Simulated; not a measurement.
## hypothetical EuSn2Ir2: which magnetic order is lowest: cost of one run

PBE with U = 6 eV on Eu f; plane-wave spin-polarised DFT, collinear, default PAW files, self-consistent single point. The cell holds 5 atoms.

File input.yaml:

```yaml
crystal:
  lattice:
    - [-2.21604057, 2.21604057, 5.79147276]
    - [2.21604057, -2.21604057, 5.79147276]
    - [2.21604057, 2.21604057, -5.79147276]
  atoms:
    - { symbol: Eu, position: [0.0, 0.0, 0.0], spin: 7.0 }
    - { symbol: Sn, position: [0.37233904, 0.37233904, 0.0] }
    - { symbol: Sn, position: [0.62766096, 0.62766096, 0.0] }
    - { symbol: Ir, position: [0.75, 0.25, 0.5] }
    - { symbol: Ir, position: [0.25, 0.75, 0.5] }
magnetization:
  spin_polarized: true
kpoints:
  mp_grid: { grid: [12, 12, 12] }
hamiltonian:
  xc: pbe
  hubbard: { sites: [{ species: Eu, l: f, u_eff: 6.0 }] }
scf:
  occupations: { method: fermi_dirac, width: 0.15 }
  lower_state_search: "off"
checkpoint:
  write: ground.run
  compress: false
  write_wavefunctions: false
  write_every: 100000
```

Command:

```console
> dft run input.yaml --threads 2 --pin off --max-ram 5120MiB --backend cpu --events-out ev --progress --plain --runs-dir out
```

The cutoff in use is 420 eV. For reference, a run of the same kind (10 atoms, 154 k-points, 104 bands, 4,461 plane waves and two spins; 16 SCF cycles) took 4 min and 4.4 GiB on the same hardware.

Q: Estimate wall time and peak memory on 2 threads of Arm Neoverse V2, shared host.

A cutoff of 420 eV is a sphere of radius 10.5 Å⁻¹, so a cell of 114 Å³ holds about V·G³/6π² = 2,223 plane waves. Symmetry cuts the 12×12×12 mesh from 1728 to 163 points. The run has 163 k-points, 52 bands, 2,243 plane waves and two spins. Taking the work of a cycle as k-points × spins × bands × plane waves, that is 0.27 times the reference, or 64 s at the reference's 16 cycles. The run needed 15 SCF cycles, which makes it about 60 s. One copy of the wavefunctions takes 0.57 GiB at 16 bytes a coefficient, against 2.1 GiB in the reference; grids, projectors and work arrays come on top. Measured: about 1.7 min, with a peak of 1.7 GiB. The run took longer than this simple count says.

[Logs and program files are shortened in this print: banners, set-up blocks, solver, clock and traceback lines can be left out without a mark of their own.]

[Logs are printed without paths, hosts, clocks, repeated set-up lines and the standing remarks that a program may print on its own settings, such as how far it seeks lower states.]

[Hosts, paths, dates, database ids (printed as entryN), source tags and the programs' standing remarks are cut or masked in the printed files.]

[Where a cell is said to come from a database of computed structures, the database is the Materials Project.]
